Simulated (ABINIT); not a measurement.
# Beyond one shot: CaS (Oldhamite)

Wanted: G0W0 and self-consistent gaps of CaS (Oldhamite), with the cost of the cycles.

Program: ABINIT 10.8.3. Level of theory: PBE and many-body steps on it, plane waves. Results are calculated unless marked as measured.

The database entry behind the starting cell differs from later determinations by our own check (0.1 to 0.3 % short, probably kX units), so it need not match the best structure at ambient conditions.

## (1) Set-up

The structure is cubic, space group Fm-3m (No. 225). The conventional cell has a = 5.686 Å, b = 5.686 Å, c = 5.686 Å, α = 90.00°, β = 90.00°, γ = 90.00°. Nearest to Ca lie 6 S at 2.84 Å. Nearest to S lie 6 Ca at 2.84 Å. Farther neighbours and most contacts between anions are not listed.

Coordinates:

```cif
data_structure
_symmetry_space_group_name_H-M 'Fm-3m'
_symmetry_Int_Tables_number 225
_cell_length_a 5.6860
_cell_length_b 5.6860
_cell_length_c 5.6860
_cell_angle_alpha 90.000
_cell_angle_beta 90.000
_cell_angle_gamma 90.000
_cell_volume 183.83
loop_
_atom_site_label
_atom_site_type_symbol
_atom_site_symmetry_multiplicity
_atom_site_Wyckoff_symbol
_atom_site_fract_x
_atom_site_fract_y
_atom_site_fract_z
_atom_site_occupancy
Ca1 Ca 4 a 0.00000 0.00000 0.00000 1
S1 S 4 b 0.50000 0.00000 0.00000 1
```

The cell and positions come from the Crystallography Open Database and are kept as given unless a step says otherwise.

## (2) Empty states on the mesh, 4×4×4 mesh, 120 bands

This step: ABINIT 10.8.3; DFT, PBE, plane waves, norm-conserving pseudopotentials.

The sums over transitions need many empty states on a uniform mesh; this step solves for them.

run.abi reads:

```
acell 3*1.0 Angstrom
rprim 
  -0.000000000000 2.843000000000 2.843000000000
  2.843000000000 -0.000000000000 2.843000000000
  2.843000000000 2.843000000000 -0.000000000000
ntypat 2
znucl 20 16
natom 2
typat 1 2
xred 
  0.000000000000 0.000000000000 0.000000000000
  0.500000000000 0.500000000000 0.500000000000
pp_dirpath "pseudos"
pseudos "Ca.upf, S.upf"
ecut 28
ngkpt 4 4 4
nshiftk 1
shiftk 0 0 0
kptopt 1
chksymbreak 0
irdden 1
istwfk *1
nband 120
prtvol 0
optdriver 6
gwr_task "HDIAGO"
paral_kgb 0
occopt 1
indata_prefix "in"
outdata_prefix "out"
tmpdata_prefix "tmp"
```

Run with:

```bash
$ OMP_NUM_THREADS=1 mpirun -n 4 abinit run.abi > log
```

Log:

```text
.Version 10.8.3 of ABINIT. v10.8.2 released Aug 2026.

 Symmetries : space group Fm -3 m (#225); Bravais cF (face-center cubic)
[... echo of the input left out ...]
== DATASET  1 ==================================================================
-   mpi_nproc: 4, omp_nthreads: 1 (-1 if OMP is not activated)

--- !DatasetInfo
iteration_state: {dtset: 1, }
dimensions: {natom: 2, nkpt: 8, mband: 120, nsppol: 1, nspinor: 1, nspden: 1, mpw: 2209, }
cutoff_energies: {ecut:  28.0, pawecutdg:  -1.0, }
[...]
Indirect band gap semiconductor
 Fundamental gap:     2.353 (eV)
   VBM:     4.216 (eV) at k: [ 0.0000E+00,  0.0000E+00,  0.0000E+00]
   CBM:     6.569 (eV) at k: [ 5.0000E-01,  5.0000E-01,  0.0000E+00]
 Direct gap:         3.162 (eV) at k: [ 5.0000E-01,  5.0000E-01,  0.0000E+00]

== END DATASET(S) ==============================================================
================================================================================

 -outvars: echo values of variables after computation  --------
           etotal      0.0000000000E+00
            nband         120
             nkpt           8
          spgroup         225
 [... the other variables as echoed above ...]

 Calculation completed.
```

Elapsed: 22 s, on 4 MPI ranks of Arm Neoverse V1, shared host; peak memory 1.3 GiB; 88 s of CPU time.

Numbers from this step:

* gap: 2.353 eV
* k of the valence top: 0, 0, 0
* k of the conduction bottom: 0.5, 0.5, 0
* least direct gap: 3.162 eV
* k points computed: 8
* lowest point of the top converged band, above the valence top: 85.8463 eV

On this mesh the gap is 2.353 eV.

The density comes from a self-consistent run that is not shown.

## (3) Screening, 4×4×4 mesh, 112 bands, screening to 163.3 eV

The RPA dielectric matrix is built and inverted for each q.

This step: RPA screening on PBE, plane waves, norm-conserving pseudopotentials.

run.abi, as its differences from that of step 2:

```diff
@@ -20,10 +20,11 @@
 chksymbreak 0
-irdden 1
 istwfk *1
-nband 120
-prtvol 0
-optdriver 6
-gwr_task "HDIAGO"
-paral_kgb 0
 occopt 1
+irdwfk 1
+optdriver 3
+nband 112
+ecuteps 6
+inclvkb 2
+awtr 1
+symchi 1
 indata_prefix "in"
```

Log:

```text
.Version 10.8.3 of ABINIT. v10.8.2 released Aug 2026.

 Symmetries : space group Fm -3 m (#225); Bravais cF (face-center cubic)
[... echo of the input left out ...]
== DATASET  1 ==================================================================
-   mpi_nproc: 4, omp_nthreads: 1 (-1 if OMP is not activated)

--- !DatasetInfo
iteration_state: {dtset: 1, }
dimensions: {natom: 2, nkpt: 8, mband: 112, nsppol: 1, nspinor: 1, nspden: 1, mpw: 2209, }
cutoff_energies: {ecut:  28.0, pawecutdg:  -1.0, }
electrons: {nelect:   1.60000000E+01, charge:   0.00000000E+00, occopt:   1.00000000E+00, tsmear:   1.00000000E-02, }

 SCREENING: Calculation of the susceptibility and dielectric matrices

 Based on a program developped by R.W. Godby, V. Olevano, G. Onida, and L. Reining.
 Incorporated in ABINIT by V. Olevano, G.-M. Rignanese, and M. Torrent.
.Using double precision arithmetic ; gwpc =  8

[... cell and pseudopotentials left out ...]
--------------------------------------------------------------------------------

 ==== K-mesh for the wavefunctions ====
 Number of points in the irreducible wedge :     8
[... list of points left out ...]
 Together with 48 symmetry operations and time-reversal symmetry
 yields    64 points in the full Brillouin Zone.

 ==== Q-mesh for the screening function ====
 Number of points in the irreducible wedge :     8
[... list of points left out ...]
 Together with 48 symmetry operations and time-reversal symmetry
 yields    64 points in the full Brillouin Zone.

 setmesh: FFT mesh size selected  =    27x   27x   27
          total number of points  =        19683

 vcoul_init : cutoff-mode = AUXILIARY_FUNCTION
 q-points for optical limit:   1
     1)      0.000010    0.000020    0.000030

- screening: taking advantage of time-reversal symmetry
- Maximum band index for partially occupied states nbvw = 8
- Remaining bands to be divided among processors   nbcw = 104
- Number of bands treated by each node ~26

 Number of electrons calculated from density =   16.0000; Expected =   16.0000
 average of density, n =  0.051590
 r_s =    1.6664
 omega_plasma =   21.9097 [eV]

 calculating chi0 at frequencies [eV] :
  1    0.000000E+00    0.000000E+00
  2    0.000000E+00    2.190973E+01

--------------------------------------------------------------------------------
  q-point number  1        q = ( 0.000000, 0.000000, 0.000000) [r.l.u.]
--------------------------------------------------------------------------------
[... chi0 elements left out ...]
 For q-point:  0.000010 0.000020 0.000030
  dielectric constant =   5.0405
  dielectric constant without local fields =   5.9040

  Average fulfillment of the sum rule on Im[epsilon] for q-point    1 :     74.65  [%]
[... wings left out ...]
  q-point number  2        q = ( 0.250000, 0.000000, 0.000000) [r.l.u.]
--------------------------------------------------------------------------------
[... chi0 elements left out ...]
  Average fulfillment of the sum rule on Im[epsilon] for q-point    2 :     80.45  [%]

 [... 6 further q-points ...]
```

Elapsed: 21 s, on 4 MPI ranks; peak memory 0.68 GiB; 84 s of CPU time.

Numbers from this step:

```
ε∞ with local fields, on this mesh, along the program's q direction : 5.040
the same without local fields                                       : 5.904
plasma frequency                                                    : 21.91 eV
plane waves in the screening matrix                                 : 229
```

Local fields lower ε∞ by 15 %. On a Γ-centred mesh this coarse the value itself is usually too large, while a short band sum pulls it down.

## (4) G0W0

The self-energy is evaluated for the states that the input lists, and the levels follow from it, in one-shot runs by the linearised quasiparticle equation.

This step: G0W0 on PBE, plane waves, norm-conserving pseudopotentials.

run.abi, as its differences from that of step 3:

```diff
@@ -23,8 +23,17 @@
 irdwfk 1
-optdriver 3
+optdriver 4
 nband 112
+gwcalctyp 0
+ecutsigx 28
+symsigma 1
+nkptgw 2
+kptgw 
+  0.0000000000 0.0000000000 0.0000000000
+  0.5000000000 0.5000000000 0.0000000000
+bdgw 
+  6 11
+  7 10
 ecuteps 6
-inclvkb 2
-awtr 1
-symchi 1
+irdscr 1
+ppmodel 1
 indata_prefix "in"
```

Log:

```text
.Version 10.8.3 of ABINIT. v10.8.2 released Aug 2026.

 Symmetries : space group Fm -3 m (#225); Bravais cF (face-center cubic)
[... echo of the input left out ...]
== DATASET  1 ==================================================================
-   mpi_nproc: 4, omp_nthreads: 1 (-1 if OMP is not activated)

--- !DatasetInfo
iteration_state: {dtset: 1, }
dimensions: {natom: 2, nkpt: 8, mband: 112, nsppol: 1, nspinor: 1, nspden: 1, mpw: 2209, }
cutoff_energies: {ecut:  28.0, pawecutdg:  -1.0, }
electrons: {nelect:   1.60000000E+01, charge:   0.00000000E+00, occopt:   1.00000000E+00, tsmear:   1.00000000E-02, }

 SIGMA: Calculation of the GW corrections

 Based on a program developped by R.W. Godby, V. Olevano, G. Onida, and L. Reining.
 Incorporated in ABINIT by V. Olevano, G.-M. Rignanese, and M. Torrent.
.Using double precision arithmetic ; gwpc =  8

[... cell and pseudopotentials left out ...]
--------------------------------------------------------------------------------

 ==== K-mesh for the wavefunctions ====
 Number of points in the irreducible wedge :     8
[... list of points left out ...]
 Together with 48 symmetry operations and time-reversal symmetry
 yields    64 points in the full Brillouin Zone.

 ==== Q-mesh for screening function ====
 Number of points in the irreducible wedge :     8
[... list of points left out ...]
 Together with 48 symmetry operations and time-reversal symmetry
 yields    64 points in the full Brillouin Zone.

 vcoul_init : cutoff-mode = AUXILIARY_FUNCTION
 q-points for optical limit:   1
     1)      0.000010    0.000020    0.000030
 setmesh: FFT mesh size selected  =    40x   40x   40
          total number of points  =        64000

 Number of electrons calculated from density =   16.0000; Expected =   16.0000
 average of density, n =  0.051590
 r_s =    1.6664
 omega_plasma =   21.9097 [eV]

 === KS Band Gaps ===
  >>>> For spin  1
   Minimum direct gap =   3.1624 [eV], located at k-point      :   0.5000  0.5000  0.0000
   Fundamental gap    =   2.3533 [eV], Top of valence bands at :   0.0000  0.0000  0.0000
                                       Bottom of conduction at :   0.5000  0.5000  0.0000
 SIGMA fundamental parameters:
 PLASMON POLE MODEL  1
 number of plane-waves for SigmaX                 2133
 number of plane-waves for SigmaC and W            229
 number of plane-waves for wavefunctions          2133
 number of bands                                   112
 number of independent spin polarizations            1
 number of spinorial components                      1
 number of k-points in IBZ                           8
 number of q-points in IBZ                           8
 number of symmetry operations                      48
 number of k-points in BZ                           64
 number of q-points in BZ                           64
 number of frequencies for dSigma/dE                 9
 frequency step for dSigma/dE [eV]                0.25
 number of omega for Sigma on real axis              0
 max omega for Sigma on real axis  [eV]           0.00
 zcut for avoiding poles [eV]                     0.10

 EPSILON^-1 parameters (SCR file):
 dimension of the eps^-1 matrix on file            229
 dimension of the eps^-1 matrix used               229
 number of plane-waves for wavefunctions          2133
 number of bands                                   112
 number of q-points in IBZ                           8
 number of frequencies                               2
 number of real frequencies                          1
 number of imag frequencies                          1

 matrix elements of self-energy operator (all in [eV])

 Perturbative Calculation

--- !SelfEnergy_ee
iteration_state: {dtset: 1, }
kpoint     : [   0.000,    0.000,    0.000, ]
spin       : 1
KS_gap     :    4.163
QP_gap     :    6.542
Delta_QP_KS:    2.379
data: !SigmaeeData |
     Band     E0 <VxcDFT>   SigX SigC(E0)      Z dSigC/dE  Sig(E)    E-E0       E
        6   4.216 -13.125 -16.180   1.747   0.783  -0.277 -14.149  -1.024   3.191
        7   4.216 -13.125 -16.180   1.747   0.783  -0.277 -14.149  -1.024   3.191
        8   4.216 -13.125 -16.180   1.747   0.783  -0.277 -14.149  -1.024   3.191
        9   8.379 -12.199  -6.191  -4.335   0.810  -0.235 -10.844   1.354   9.733
       10   8.379 -12.199  -6.191  -4.335   0.810  -0.235 -10.844   1.354   9.733
       11   8.379 -12.199  -6.191  -4.335   0.810  -0.235 -10.844   1.354   9.733

--- !SelfEnergy_ee
iteration_state: {dtset: 1, }
kpoint     : [   0.500,    0.500,    0.000, ]
spin       : 1
KS_gap     :    3.162
QP_gap     :    5.121
Delta_QP_KS:    1.959
data: !SigmaeeData |
     Band     E0 <VxcDFT>   SigX SigC(E0)      Z dSigC/dE  Sig(E)    E-E0       E
        7   3.407 -12.649 -16.057   1.975   0.781  -0.281 -13.768  -1.119   2.288
        8   3.407 -12.649 -16.057   1.975   0.781  -0.281 -13.768  -1.119   2.288
        9   6.569 -10.200  -5.414  -3.760   0.819  -0.221  -9.360   0.840   7.409
       10   9.816 -15.059  -8.130  -4.532   0.803  -0.245 -13.134   1.925  11.741

== END DATASET(S) ==============================================================
================================================================================

 -outvars: echo values of variables after computation  --------
           etotal      0.0000000000E+00
            nband         112
             nkpt           8
          spgroup         225
 [... the other variables as echoed above ...]

 Calculation completed.
```

Run time: 10 s. Hardware: 4 MPI ranks; peak memory 0.73 GiB.

This step gave:

```
G0W0 gap on the points computed              : 4.218 eV
starting gap on the mesh                     : 2.353 eV
k of the valence top                         : 0, 0, 0
k of the conduction bottom                   : 0.5, 0.5, 0
Z at the valence top                         : 0.783
Z at the conduction bottom                   : 0.819
least direct G0W0 gap on the computed points : 5.121 eV
```

The gap on the mesh goes from 2.35 eV to 4.22 eV, a correction of +1.86 eV.

## (5) QSGW, cycle 1

This step: QSGW on PBE, plane waves, norm-conserving pseudopotentials.

run.abi, as its differences from that of step 4:

```diff
@@ -25,12 +25,24 @@
 nband 112
-gwcalctyp 0
+gwcalctyp 28
 ecutsigx 28
-symsigma 1
-nkptgw 2
+symsigma 0
+nkptgw 8
 kptgw 
   0.0000000000 0.0000000000 0.0000000000
+  0.2500000000 0.0000000000 0.0000000000
+  0.5000000000 0.0000000000 0.0000000000
+  0.2500000000 0.2500000000 0.0000000000
+  0.5000000000 0.2500000000 0.0000000000
+  -0.2500000000 0.2500000000 0.0000000000
   0.5000000000 0.5000000000 0.0000000000
+  -0.2500000000 0.5000000000 0.2500000000
 bdgw 
-  6 11
-  7 10
+  1 14
+  1 14
+  1 14
+  1 14
+  1 14
+  1 14
+  1 14
+  1 14
 ecuteps 6
@@ -38,2 +50,3 @@
 ppmodel 1
+rhoqpmix 0.3
 indata_prefix "in"
```

Log:

```text
.Version 10.8.3 of ABINIT. v10.8.2 released Aug 2026.

 Symmetries : space group Fm -3 m (#225); Bravais cF (face-center cubic)
[... echo of the input left out ...]
== DATASET  1 ==================================================================
-   mpi_nproc: 4, omp_nthreads: 1 (-1 if OMP is not activated)

--- !DatasetInfo
iteration_state: {dtset: 1, }
dimensions: {natom: 2, nkpt: 8, mband: 112, nsppol: 1, nspinor: 1, nspden: 1, mpw: 2209, }
cutoff_energies: {ecut:  28.0, pawecutdg:  -1.0, }
electrons: {nelect:   1.60000000E+01, charge:   0.00000000E+00, occopt:   1.00000000E+00, tsmear:   1.00000000E-02, }

 SIGMA: Calculation of the GW corrections

 Based on a program developped by R.W. Godby, V. Olevano, G. Onida, and L. Reining.
 Incorporated in ABINIT by V. Olevano, G.-M. Rignanese, and M. Torrent.
.Using double precision arithmetic ; gwpc =  8

[... cell and pseudopotentials left out ...]
--------------------------------------------------------------------------------

 ==== K-mesh for the wavefunctions ====
 Number of points in the irreducible wedge :     8
[... list of points left out ...]
 Together with 48 symmetry operations and time-reversal symmetry
 yields    64 points in the full Brillouin Zone.

 ==== Q-mesh for screening function ====
 Number of points in the irreducible wedge :     8
[... list of points left out ...]
 Together with 48 symmetry operations and time-reversal symmetry
 yields    64 points in the full Brillouin Zone.

 vcoul_init : cutoff-mode = AUXILIARY_FUNCTION
 q-points for optical limit:   1
     1)      0.000010    0.000020    0.000030
 setmesh: FFT mesh size selected  =    40x   40x   40
          total number of points  =        64000

 Number of electrons calculated from density =   16.0000; Expected =   16.0000
[...]
QP_gap     :    5.621
Delta_QP_KS:    2.458
data: !SigmaeeData |
     Band     E_DFT   <VxcDFT>   E(N-1)  <Hhartree>   SigX  SigC[E(N-1)]    Z     dSigC/dE  Sig[E(N)]  DeltaE  E(N)_pert E(N)_diago
[...]
--- !SelfEnergy_ee
iteration_state: {dtset: 1, }
kpoint     : [  -0.250,    0.500,    0.250, ]
spin       : 1
KS_gap     :    6.381
QP_gap     :    9.363
Delta_QP_KS:    2.982
data: !SigmaeeData |
     Band     E_DFT   <VxcDFT>   E(N-1)  <Hhartree>   SigX  SigC[E(N-1)]    Z     dSigC/dE  Sig[E(N)]  DeltaE  E(N)_pert E(N)_diago
[...]
13    11.018   -16.015    11.018    27.032    -7.788    -5.301     1.000     0.000   -13.089     2.926    13.943    13.943
       14    13.562   -14.277    13.562    27.840    -7.214    -5.205     1.000     0.000   -12.419     1.859    15.421    15.742

 New Fermi energy :        1.946875E-01 Ha ,    5.297718E+00 eV
 New Exchange energy :    -6.903185E+00 Ha ,   -1.878452E+02 eV

 === QP Band Gaps ===
  >>>> For spin  1
   Minimum direct gap =   5.0882 [eV], located at k-point      :   0.5000  0.5000  0.0000
   Fundamental gap    =   4.5934 [eV], Top of valence bands at :   0.0000  0.0000  0.0000
                                       Bottom of conduction at :   0.5000  0.5000  0.0000

 writing QP data on file : out_QPS

 Convergence of QP corrections
 >>>>> For spin  1 <<<<<
.  kptgw no:  1; Maximum DeltaE = (   5.420   0.863) for band index:  1
.  kptgw no:  2; Maximum DeltaE = (   6.070   1.116) for band index:  1
.  kptgw no:  3; Maximum DeltaE = (   6.633   1.107) for band index:  1
[...]
.  kptgw no:  7; Maximum DeltaE = (   6.534   1.378) for band index:  1
.  kptgw no:  8; Maximum DeltaE = (   6.583   1.434) for band index:  1

== END DATASET(S) ==============================================================
================================================================================

 -outvars: echo values of variables after computation  --------
           etotal      0.0000000000E+00
            nband         112
             nkpt           8
          spgroup         225
 [... the other variables as echoed above ...]

 Calculation completed.
```

The job ended after 3.7 min (4 MPI ranks; peak memory 1.1 GiB).

This step gave:

```yaml
quasiparticle_gap_on_the_mesh: 4.593 eV
gap_of_the_density_functional_on_the_mesh: 2.353 eV
k_of_the_valence_top: 0, 0, 0
k_of_the_conduction_bottom: 0.5, 0.5, 0
z_at_the_valence_top: 1
z_at_the_conduction_bottom: 1
least_direct_quasiparticle_gap_on_the_computed_points: 5.088 eV
```

Against G0W0 in ABINIT (4×4×4 mesh, 112 bands, screening to 163.3 eV, Godby-Needs plasmon pole), the gap moves by +0.375 eV.

(Part 1 of 4 ends here.)

[Paths, hosts, dates, memory and timing lines, banners, echoed tables and standing remarks are left out of the program output.]

[Logs are printed without paths, hosts, clocks, repeated set-up lines and the standing remarks that a program may print on its own settings, such as how far it seeks lower states.]

[Runs of the session that timed out or met a known fault of the program may be left out.]

[Hosts, paths, dates, database ids (printed as entryN), source tags and the programs' standing remarks are cut or masked in the printed files.]

[G0W0 gaps are taken among the corrected bands and points alone; a level outside them can change the order at an edge.]

[Where the unnamed code stands beside ABINIT at settings called matched, ABINIT's density can come from a denser mesh and the files from another edition; pairs whose starting gaps differed by over 0.03 eV were left out, so agreement reads better than it is.]
